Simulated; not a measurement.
# MgB2C2 (Pnnm):V_B, thermodynamic levels from a 80-atom cell

Charge states of V_B in MgB2C2 (Pnnm), set against the band edges. Model: a cell of 80 host atoms with 1 B taken out.

Main program and level: unnamed code; place-levels on PBEsol runs: charge-transition levels and formation energies with image-charge correction and potential alignment at the atomic sites.

**1. Starting point**

The cell holds 79 atoms: 16 Mg, 31 B and 32 C. Its edges and angles: a = 8.529 Å, b = 8.529 Å, c = 11.064 Å, α = 90.0°, β = 90.0°, γ = 65.6°. It derives from MgB2C2 (space group Pnnm). Nearest the centre at fractional (0.423, 0.807, 0.500): C58 at 1.57 Å, C34 at 1.59 Å, C53 at 1.59 Å, Mg44 at 2.42 Å, Mg22 at 2.44 Å, Mg42 at 2.44 Å, B48 at 2.71 Å, B28 at 2.71 Å.

Structure file:

```xyz
79
Lattice="4.6170 7.1710 0.0000 -4.6170 7.1710 0.0000 0.0000 0.0000 11.0636" Properties=species:S:1:pos:R:3 pbc="T T T"
Mg   -2.3085    3.5855    1.3829
Mg    2.3085    3.5855    1.3829
Mg    0.0000    0.0000    0.0000
Mg    0.0000    7.1710    0.0000
B    -0.5350    5.2320    1.3829
B    -0.5350   12.4030    1.3829
B     0.5350    1.9390    1.3829
B     0.5350    9.1100    1.3829
B    -1.7735    8.8175    0.0000
B     2.8435    8.8175    0.0000
B    -2.8435    5.5245    0.0000
B     1.7735    5.5245    0.0000
C    -0.9958    1.5835    1.3829
C    -0.9958    8.7545    1.3829
C     0.9958    5.5875    1.3829
C     0.9958   12.7585    1.3829
C    -1.3128    5.1690    0.0000
C     3.3043    5.1690    0.0000
C    -3.3043    9.1730    0.0000
C     1.3128    9.1730    0.0000
Mg   -2.3085    3.5855    4.1488
Mg    2.3085    3.5855    4.1488
Mg    0.0000    0.0000    2.7659
Mg    0.0000    7.1710    2.7659
B    -0.5350    5.2320    4.1488
B    -0.5350   12.4030    4.1488
B     0.5350    1.9390    4.1488
B     0.5350    9.1100    4.1488
B    -1.7735    8.8175    2.7659
B     2.8435    8.8175    2.7659
B    -2.8435    5.5245    2.7659
B     1.7735    5.5245    2.7659
C    -0.9958    1.5835    4.1488
C    -0.9958    8.7545    4.1488
C     0.9958    5.5875    4.1488
C     0.9958   12.7585    4.1488
C    -1.3128    5.1690    2.7659
C     3.3043    5.1690    2.7659
C    -3.3043    9.1730    2.7659
C     1.3128    9.1730    2.7659
Mg   -2.3085    3.5855    6.9147
Mg    2.3085    3.5855    6.9147
Mg    0.0000    0.0000    5.5318
Mg    0.0000    7.1710    5.5318
B    -0.5350    5.2320    6.9147
B    -0.5350   12.4030    6.9147
B     0.5350    1.9390    6.9147
B     0.5350    9.1100    6.9147
B     2.8435    8.8175    5.5318
B    -2.8435    5.5245    5.5318
B     1.7735    5.5245    5.5318
C    -0.9958    1.5835    6.9147
C    -0.9958    8.7545    6.9147
C     0.9958    5.5875    6.9147
C     0.9958   12.7585    6.9147
C    -1.3128    5.1690    5.5318
C     3.3043    5.1690    5.5318
C    -3.3043    9.1730    5.5318
C     1.3128    9.1730    5.5318
Mg   -2.3085    3.5855    9.6806
Mg    2.3085    3.5855    9.6806
Mg    0.0000    0.0000    8.2977
Mg    0.0000    7.1710    8.2977
B    -0.5350    5.2320    9.6806
B    -0.5350   12.4030    9.6806
B     0.5350    1.9390    9.6806
B     0.5350    9.1100    9.6806
B    -1.7735    8.8175    8.2977
B     2.8435    8.8175    8.2977
B    -2.8435    5.5245    8.2977
B     1.7735    5.5245    8.2977
C    -0.9958    1.5835    9.6806
C    -0.9958    8.7545    9.6806
C     0.9958    5.5875    9.6806
C     0.9958   12.7585    9.6806
C    -1.3128    5.1690    8.2977
C     3.3043    5.1690    8.2977
C    -3.3043    9.1730    8.2977
C     1.3128    9.1730    8.2977
```

Known beforehand: the electronic dielectric constant, (10.49, 6.47, 9.37), and the static one, (15.98, 10.31, 13.23), computed on the host (DFPT, PBEsol).

The cell's shortest repeat is 8.5 Å.

**2. What was run first**

A transition level is the Fermi level at which two charge states cost the same, so each charge needs its own total energy, at its own relaxed structure.

Random displacements of about 0.08 Å break the site symmetry at the start, so that the relaxation can reach a distorted minimum if there is one. Forces are taken at the zone centre alone. The cell holds 3 electrons more than the neutral one, with a uniform background that keeps it neutral on the whole.

One state's input; the others differ in charge, spin, start and seed, and in occupations where the table says so.

File qm3.relax/input.yaml:

```yaml
crystal:
  lattice:
    - [4.61704896, 7.1710112, 0.0]
    - [-4.61704896, 7.1710112, 0.0]
    - [0.0, 0.0, 2.76589616]
  atoms:
    - { symbol: Mg, position: [0.0, 0.5, 0.5] }
    - { symbol: Mg, position: [0.5, 0.0, 0.5] }
    - { symbol: Mg, position: [0.0, 0.0, 0.0] }
    - { symbol: Mg, position: [0.5, 0.5, 0.0] }
    - { symbol: B, position: [0.30686491, 0.42274145, 0.5] }
    - { symbol: B, position: [0.80686491, 0.92274145, 0.5] }
    - { symbol: B, position: [0.19313509, 0.07725855, 0.5] }
    - { symbol: B, position: [0.69313509, 0.57725855, 0.5] }
    - { symbol: B, position: [0.42274145, 0.80686491, 0.0] }
    - { symbol: B, position: [0.92274145, 0.30686491, 0.0] }
    - { symbol: B, position: [0.07725855, 0.69313509, 0.0] }
    - { symbol: B, position: [0.57725855, 0.19313509, 0.0] }
    - { symbol: C, position: [0.00257364, 0.21824658, 0.5] }
    - { symbol: C, position: [0.50257364, 0.71824658, 0.5] }
    - { symbol: C, position: [0.49742636, 0.28175342, 0.5] }
    - { symbol: C, position: [0.99742636, 0.78175342, 0.5] }
    - { symbol: C, position: [0.21824658, 0.50257364, 0.0] }
    - { symbol: C, position: [0.71824658, 0.00257364, 0.0] }
    - { symbol: C, position: [0.28175342, 0.99742636, 0.0] }
    - { symbol: C, position: [0.78175342, 0.49742636, 0.0] }
  supercell: [1, 1, 4]
  defects: [{ vacancy: 48 }]
total_charge: -3
basis:
  ecutwfc: 420
  xc_grid: 2
hamiltonian:
  xc: pbesol
kpoints:
  mp_grid: { grid: [1, 1, 1] }
scf:
  occupations: { method: fixed }
  max_iter: 60
output:
  forces: true
  charged_corrections:
    epsilon: [10.49, 6.47, 9.37]
    static_epsilon: [15.98, 10.31, 13.23]
relax:
  f_tol: 0.02
  max_steps: 80
  random_displacement: { amplitude: 0.08, seed: 3607 }
checkpoint:
  write: "../qm3.relax.run"
  compress: false
  write_wavefunctions: true
  write_every: 100000
```

Started as:

```sh
> dft run input.yaml --threads 4 --pin off --max-ram 6594MiB --backend cpu --events-out ev --progress --plain --runs-dir out
```

Defect states can disperse in a cell of this size, so the energy is taken again at a 2×2×2 shifted mesh, on the relaxed structure.

The run of this state that the levels use, under PBEsol:

File qm3.point/input.yaml:

```yaml
crystal:
  checkpoint: "../qm3.relax.run"
  host: checkpoint
total_charge: -3
basis:
  ecutwfc: 420
  xc_grid: 2
hamiltonian:
  xc: pbesol
kpoints:
  mp_grid: { grid: [2, 2, 2], shift: [0.5, 0.5, 0.5] }
scf:
  occupations: { method: fermi_dirac, width: 0.01 }
  max_iter: 60
output:
  forces: true
  eigenvalues: true
  charged_corrections:
    epsilon: [10.49, 6.47, 9.37]
    static_epsilon: [15.98, 10.31, 13.23]
    defect_position: [0.423087, 0.806538, 0.5]
  eigenstates: { localisation: true }
  populations: true
checkpoint:
  read: "../qm3.relax.run"
  write: "../qm3.point.run"
  compress: false
  write_wavefunctions: false
  write_every: 100000
```

Relaxations under PBEsol at the zone centre alone; times on 4 threads of Arm Neoverse V2, shared host:

```tsv
charge	moment (μB)	occupations	outcome	steps	largest displacement against the far atoms (Å)	time
−3	0	fixed	converged	18	1.96	61 s
−2	1	fixed	converged	9	0.49	75 s
−1	0	fixed	not converged	-	-	13 s
−1	0	fermi-dirac	converged	8	0.49	31 s
−1	2	fixed	converged	17	1.79	1.7 min
0	1	fixed	converged	10	0.32	1.7 min
0	3	fixed	converged	16	1.74	1.8 min
+1	0	fixed	converged	8	0.31	29 s
+1	2	fixed	converged	7	0.34	67 s
```

Single points under PBEsol at a 2×2×2 shifted mesh; times on 4 threads of Arm Neoverse V2, shared host:

```tsv
charge	moment (μB)	occupations	outcome	time
−3	0	fermi-dirac	converged	54 s
−2	1	fermi-dirac	converged	2.2 min
−1	0	fermi-dirac	converged	62 s
−1	2	fermi-dirac	converged	2.2 min
0	1	fermi-dirac	converged	2.6 min
0	3	fermi-dirac	converged	2.4 min
+1	0	fermi-dirac	converged	62 s
+1	2	fermi-dirac	converged	2.6 min
```

Distances (Å) from the ideal centre to the nearest atoms after relaxation with PBEsol:

```tsv
charge	moment (μB)	1.	2.	3.	4.	5.	6.
−3	0	Mg 1.03	C 1.79	C 1.80	C 1.80	Mg 2.23	Mg 2.24
−2	1	C 1.74	C 1.76	C 1.92	Mg 2.02	Mg 2.24	Mg 2.25
−1	0	C 1.72	C 1.74	C 1.93	Mg 2.19	Mg 2.30	Mg 2.31
−1	2	Mg 1.18	C 1.66	C 1.81	C 1.81	Mg 2.29	Mg 2.29
0	1	C 1.74	C 1.75	C 1.81	Mg 2.17	Mg 2.32	Mg 2.33
0	3	Mg 1.21	C 1.65	C 1.81	C 1.81	Mg 2.30	Mg 2.30
+1	0	C 1.72	C 1.74	C 1.76	Mg 2.16	Mg 2.34	Mg 2.35
+1	2	C 1.75	C 1.75	C 1.83	Mg 2.16	Mg 2.33	Mg 2.33
```

**3. place-levels, PBEsol**

A charged cell interacts with its images and the background, and its potential has another zero than the host's. place-levels removes the first by a point-charge model, screened by the static dielectric constant since the ions have relaxed around the charge, and the second by comparing potentials at atoms far from the defect.

The host is a run of the defect-free crystal in the same cutoffs, grids and k-points, so that basis and sampling errors cancel in part in the differences. Chemical potentials are energies per atom of B (alpha-rhombohedral (B12)), run with the same functional and cutoff.

File levels.point.yaml:

```yaml
host:
  run: host.point.run
states: [qm3.point.run, qm2_M1.point.run, qm1.point.run, qm1_M2.point.run, q0_M1.point.run, q0_M3.point.run, qp1.point.run, qp1_M2.point.run]
geometry_from:
  qm3.point.run: qm3.relax.run
  qm2_M1.point.run: qm2_M1.relax.run
  qm1.point.run: qm1.relax_smeared.run
  qm1_M2.point.run: qm1_M2.relax.run
  q0_M1.point.run: q0_M1.relax.run
  q0_M3.point.run: q0_M3.relax.run
  qp1.point.run: qp1.relax.run
  qp1_M2.point.run: qp1_M2.relax.run
  host.point.run: host.relax.run
chemical_potentials:
  B:
    energy: -152.668189
    dataset: "<sha256 of the dataset>"
```

Started as:

```sh
> dft place-levels levels.point.yaml -- --threads 4 --pin off --max-ram 6594MiB
```

Numbers of over 12 decimals in the logs are rounded to 6 here.

The log of the run:

```text
[... repeated set-up lines and file paths are left out, and long positions are rounded to six places ...]
(+1/0) 0.111 eV above the valence edge, 1.161 eV under the conduction edge
(0/-1) 0.121 eV above the valence edge, 1.151 eV under the conduction edge
(-1/-2) 1.744 eV above the valence edge, in the conduction band; not on the lower envelope
(-2/-3) 0.981 eV above the valence edge, 0.291 eV under the conduction edge; not on the lower envelope
(-1/-3) 1.362 eV above the valence edge, in the conduction band: charges between them are lowest nowhere
formation energy of charge +1: +4.904 eV with the Fermi level at the valence edge
formation energy of charge 0: +5.015 eV with the Fermi level at the valence edge
formation energy of charge -1: +5.136 eV with the Fermi level at the valence edge
formation energy of charge -2: +6.880 eV with the Fermi level at the valence edge
formation energy of charge -3: +7.861 eV with the Fermi level at the valence edge
  edges by pbesol of host.levels_from (<dir>), its mesh sampled to repeats of 18.47 Å (the valence edge +0.213 eV and the conduction edge -0.049 eV from those of the host's own run), gap 1.272 eV; the host is sampled to repeats of 18.47 Å
  the defect's cells are sampled to repeats of 18.47 Å, like sampling
  charge +1: -43233.9211 eV with its correction of +0.038 eV, at epsilon [15.98, 10.31, 13.23], aligned at sites: -0.1327 eV, mean over 45 atomic sites at or beyond 4.26 Å from the host's site at [0.4227, 0.8060, 0.5000] by the defect at [0.4231, 0.8065, [...]
  charge 0: +0.000 eV for its dipole among its images, +0.000 omitted
  charge -1: -43217.4078 eV with its correction of +0.244 eV, at epsilon [15.98, 10.31, 13.23], aligned at sites: -0.0735 eV, mean over 45 atomic sites at or beyond 4.26 Å from the host's site at [0.4227, 0.8060, 0.5000] by the defect at [0.4231, 0.8065, [...]
  charge -2: -43207.5236 eV with its correction of +0.886 eV, at epsilon [15.98, 10.31, 13.23], aligned at sites: -0.1015 eV, mean over 45 atomic sites at or beyond 4.26 Å from the host's site at [0.4227, 0.8060, 0.5000] by the defect at [0.4231, 0.8065, [...]
  charge -3: -43198.4021 eV with its correction of +1.741 eV, at epsilon [15.98, 10.31, 13.23], aligned at sites: -0.0683 eV, mean over 45 atomic sites at or beyond 4.26 Å from the host's site at [0.4227, 0.8060, 0.5000] by the defect at [0.4231, 0.8065, [...]
  charge +1: states[7] (qp1_M2.point.run) stands 0.664 eV higher, with a moment of 2.00 μB against 0.00
  states[7] (qp1_M2.point.run): levels filled in part (TS 0.003 eV): its energy is of no whole electron's
  charge 0: states[5] (q0_M3.point.run) stands 0.451 eV higher, with a moment of 3.00 μB against 1.00
[...]
Initial wavefunctions: pseudopotential atomic-orbital guess
Functional: x = pbesol(κ = 0.804, μ = 0.123457), c = pbesol(β = 0.046)
SCF iter   1: F=—  HF=-10845.845984 eV  |F-HF|=—  |Δ(HF+E_count)|=         —  Δρ=5.94e-3  dr2=3.93e-2  ethr=1.77e-3  ⟨swp⟩=6.8  Hψ=2463  notcnv=0  defer=33
all-band conjugate gradients solve this SCF's bands
preconditioner: auto → Resta (q_TF=auto, 2.450 Å⁻¹)  ε∞=4.2  [insulator: Δε(μ)=1.544 eV  Ē_g=12.238 eV  σ=0.010 eV  W_gap=1.00  n_scr=48 (ndim 8)  ℏωp=22.0 eV  f_vac=0.004  D(μ)=0.00/eV (n_scr^D=0)  ε∞_Penn≈4.2]
SCF iter   2: F=—  HF=-10845.840071 eV  |F-HF|=—  |Δ(HF+E_count)|=   5.91e-3  Δρ=3.34e-3  dr2=1.31e-2  ethr=4.10e-5  ⟨swp⟩=2.1  Hψ=709  notcnv=0  defer=117
SCF iter   3: F=—  HF=-10845.838413 eV  |F-HF|=—  |Δ(HF+E_count)|=   1.66e-3  Δρ=5.38e-4  dr2=4.43e-4  ethr=1.36e-5  ⟨swp⟩=2.5  Hψ=754  notcnv=0  defer=118
SCF iter   4: F=—  HF=-10845.838326 eV  |F-HF|=—  |Δ(HF+E_count)|=   8.70e-5  Δρ=1.43e-4  dr2=2.68e-5  ethr=4.62e-7  ⟨swp⟩=2.0  Hψ=702  notcnv=0  defer=118
SCF iter   5: F=—  HF=-10845.838280 eV  |F-HF|=—  |Δ(HF+E_count)|=   4.58e-5  Δρ=3.36e-5  dr2=2.30e-6  ethr=2.79e-8  ⟨swp⟩=2.0  Hψ=760  notcnv=0  defer=118
SCF iter   6: F=—  HF=-10845.838282 eV  |F-HF|=—  |Δ(HF+E_count)|=   1.31e-6  Δρ=6.98e-6  dr2=1.10e-7  ethr=2.39e-9  ⟨swp⟩=2.0  Hψ=669  notcnv=0  defer=118
SCF iter   7: F=-10845.838282 eV  HF=-10845.838282 eV  |F-HF|=2.39e-9  |Δ(HF+E_count)|=   8.05e-8  Δρ=1.67e-6  dr2=8.46e-9  ethr=1.04e-10  ⟨swp⟩=9.5  Hψ=2038  notcnv=0
SCF 1 converged in 7 iterations: F = -10845.838282 eV  dr2 = 8.46e-9
[...]
NSCF: frozen V_eff on 52 k-points
NSCF: frozen V_eff on 52 k-points
[...]
SCF converged after 7 iterations
Free energy (F): -10845.838282 eV
Harris-Foulkes:  -10845.838282 eV  (|F-HF|=2.39e-9)
Internal energy: -10845.838282 eV  (E = F + TS)
E sigma→0 (E₀):  -10845.838282 eV
Fermi energy:    8.694772 eV
--- Per-component energies (eV) ---
  E_band       = -1215.958234
  E_kinetic    = 1425.906524
  E_local      = -7549.121544  (includes V_loc(G=0)·N_el)
  E_nonlocal   = 692.338391
  E_hartree    = 2664.996649
  E_xc         = -759.536090
  E_vxc        = -937.908130  (∫ρ·V_xc dr)
  E_paw        = -2488.543591  (= ΣΔE_a)
  E_vpaw       = -177.171853  (= ΣTr[D̂ρ^β])
  E_aug_tail   = 0.000032  (compensation charges beyond the density's cutoff)
  E_ewald      = -4832.400592
  E_core_change = 0.521941  (= ΣΔE_core)
  E_smearing   = -0.000000  (= −TS)
  E_closure    = -0.000000  (closes the sum)
  Σ components = -10845.838282   (vs F -10845.838282, Δ=0.00e0)
  [band-id]    e_kinetic+e_local+e_nonlocal+2·e_hartree+e_vxc+e_vpaw+e_augmentation_tail = -1215.963283   (vs E_band -1215.958234, Δ=-5.05e-3)
--- Band table (eV; the first three rows and the last of 8) ---
  k-point 0: bands = ["-66.8058", "-66.8058", "-66.8058", "-66.8058", [... 60 left out ...] "16.5329", "16.5329", "16.6332", "16.7449"]
  k-point 1: bands = ["-66.8037", "-66.8037", "-66.8037", "-66.8037", [... 60 left out ...] "16.9350", "17.0863", "17.5204", "17.7880"]
  [... further k-points left out ...]
  band table: 68 of 68 bands, residual norms ≤ 1.0e-3 eV; checked for missing levels (by up to 7 random probe vectors, on a GPU possibly others besides, in at most 1 round, or by a solve in the whole basis): settled at every k-point
Analysis tables were printed to stdout; those that stand in <dir> are files there too
```

Elapsed: 40 s, on 4 threads of Arm Neoverse V2, shared host.

Levels between the charges placed, in eV above the valence top:

```tsv
	gap (eV)	(+1/0)	(0/−1)	(−1/−2)	(−2/−3)
PBEsol	1.27	0.11	0.12	1.74	0.98
```

Corrections by state:

```tsv
charge	moment (μB)	image terms and alignment (eV)	band filling (eV)	ε used	over the lowest of its charge, as the program ranks them, band filling apart (eV)
+1	0.0	0.038	-	principal values (10.31, 13.23, 15.98)	0.000
0	1.0	0.000	-	-	0.000
−1	2.0	0.244	-	principal values (10.31, 13.23, 15.98)	0.000
−2	1.0	0.886	-	principal values (10.31, 13.23, 15.98)	0.000
−3	0.0	1.741	-	principal values (10.31, 13.23, 15.98)	0.000
+1	2.0	-0.055	-	principal values (10.31, 13.23, 15.98)	0.664
0	3.0	0.000	-	-	0.451
−1	0.0	0.273	-	principal values (10.31, 13.23, 15.98)	0.594
```

From the program's caveats on the states, each cut to its opening words:

- charge +1, −1 (2 μB), −2 (1 μB), −3, +1 (2 μB), −1: how wide its charge is, is not read beside other atoms or cores, and a band state would take no correction
- charge +1: its alignment with the host at atomic sites is doubtful: the mean over the far sites moves by +0.0785 eV from their farther parts to their nearer, more than [...]
- charge +1: the host's ions (past the first shell or, of a walk that freed a part, those that it held) aren't shown at rest: they stand up to 0.310 Å off their sites, 3.58 [...]
- charge +1: its sublattices stand up to 0.0297 Å off the host's, which by the two runs' forces adds about -0.06 eV to its energy against the host's, and moves the band [...]
- charge +1: its displacements don't fall off away from the defect: farther atoms stand 0.024 Å off the host's places
- charge 0 (1 μB): its alignment with the host at atomic sites is doubtful: the mean over the far sites moves by +0.0593 eV from their farther parts to their nearer, more than [...]
- charge 0 (1 μB), −1: its displacements don't fall off away from the defect: farther atoms stand 0.023 Å off the host's places
- charge −1 (2 μB): its alignment with the host at atomic sites is doubtful: the mean over the far sites moves by +0.0678 eV from their farther parts to their nearer, more than [...]
- charge −1 (2 μB): the host's ions (past the first shell or, of a walk that freed a part, those that it held) aren't shown at rest: they stand up to 0.193 Å off their sites, 2.02 [...]
- charge −1 (2 μB): its displacements don't fall off away from the defect: farther atoms stand 0.041 Å off the host's places
- charge −2 (1 μB): the host's ions (past the first shell or, of a walk that freed a part, those that it held) aren't shown at rest: they stand up to 0.494 Å off their sites, 3.67 [...]
- charge −2 (1 μB): its sublattices stand up to 0.0374 Å off the host's, which by the two runs' forces adds about +0.04 eV to its energy against the host's, and moves the band [...]
- charge −2 (1 μB): its displacements don't fall off away from the defect: farther atoms stand 0.022 Å off the host's places
- charge −3: the host's ions (past the first shell or, of a walk that freed a part, those that it held) aren't shown at rest: they stand up to 0.217 Å off their sites, 1.21 [...]

Chemical potentials of the elements' reference phases, run alike. Formation energies (elemental references), with the Fermi level at the valence top and at the conduction bottom (gap 1.27 eV):

```tsv
charge	at valence top (eV)	at conduction bottom (eV)	correction included (eV)
+1	4.90	6.18	0.04
0	5.02	5.02	0.00
−1	5.14	3.86	0.24
−2	6.88	4.34	0.89
−3	7.86	4.04	1.74
```

```tsv
Fermi level (eV)	lowest formation energy (eV)
0.00	4.90
0.12	5.02
0.23	4.91
0.35	4.79
0.46	4.67
0.58	4.56
0.69	4.44
0.81	4.33
0.93	4.21
1.04	4.10
1.16	3.98
1.27	3.86
```

The lowest state changes at 0.11 eV (+1/0) and 0.12 eV (0/−1) above the valence top.

**4. What came out**

| Item | Value |
| --- | --- |
| gap of the host | 1.27 eV (PBEsol) |
| level (plus 1/0) | 0.11 eV above the valence top |
| level (0/minus 1) | 0.12 eV above the valence top |
| level (minus 1/minus 2) | 1.74 eV above the valence top, past the conduction bottom, not a change between lowest states |
| level (minus 2/minus 3) | 0.98 eV above the valence top, not a change between lowest states |
| lowest of the charges placed, just above the valence top (0.02 eV) | +1 |
| lowest of the charges placed, just below the conduction bottom (0.02 eV) | −1 |
| lowest formation energy at mid-gap of the charges run, elemental references | 4.50 eV |

**Reading.** Of the charges placed (−3, −2, −1, 0 and +1), the lowest changes at 0.11 eV (+1/0) and 0.12 eV (0/−1) above the valence top, in a gap of 1.27 eV. (0/−1) lies nearer to a band edge than the share of the finite-size correction in it (0.24 eV), and that correction holds for a localised charge alone. (+1/0) and (0/−1) lie 0.11 and 0.12 eV from a band edge, less than the doubt on such levels. Charges above +1 were not placed, so these runs say nothing of levels that involve them. States placed: +1 at 0 μB and 2 μB; 0 at 1 μB and 3 μB; −1 at 2 μB and 0 μB; −2 at 1 μB; −3 at 0 μB. Other spin states or structures, where not listed, weren't placed. Corrections reach 1.7 eV, so the cell is small for these charges and their levels are rough. Charge −3 ran without spin polarisation alone, with filled and empty levels under 1 eV apart; a triplet, if lower, would move its levels. The program doubts the alignment of potentials for at least one state, a sign that the cell is small. Keep in mind: the images are only 8.5 Å apart; PBEsol makes the gap too small and tends to spread out bound carriers; force components of up to 0.34 eV/Å remain in a run at the final settings.

[Logs are printed without paths, hosts, clocks, repeated set-up lines and the standing remarks that a program may print on its own settings, such as how far it seeks lower states.]

[Hosts, paths, dates, database ids (printed as entryN), source tags and the programs' standing remarks are cut or masked in the printed files.]

[Where a table of states has a column of steps, it counts the stored structures, which are thinned; the runs took as many ionic steps or more.]

[A defect's name tells the site on which it was built; relaxed atoms can leave that site.]

[For some hosts the program warned that the k-mesh of the response run may be too coarse for force constants and the static dielectric constant; such warnings are not shown here.]
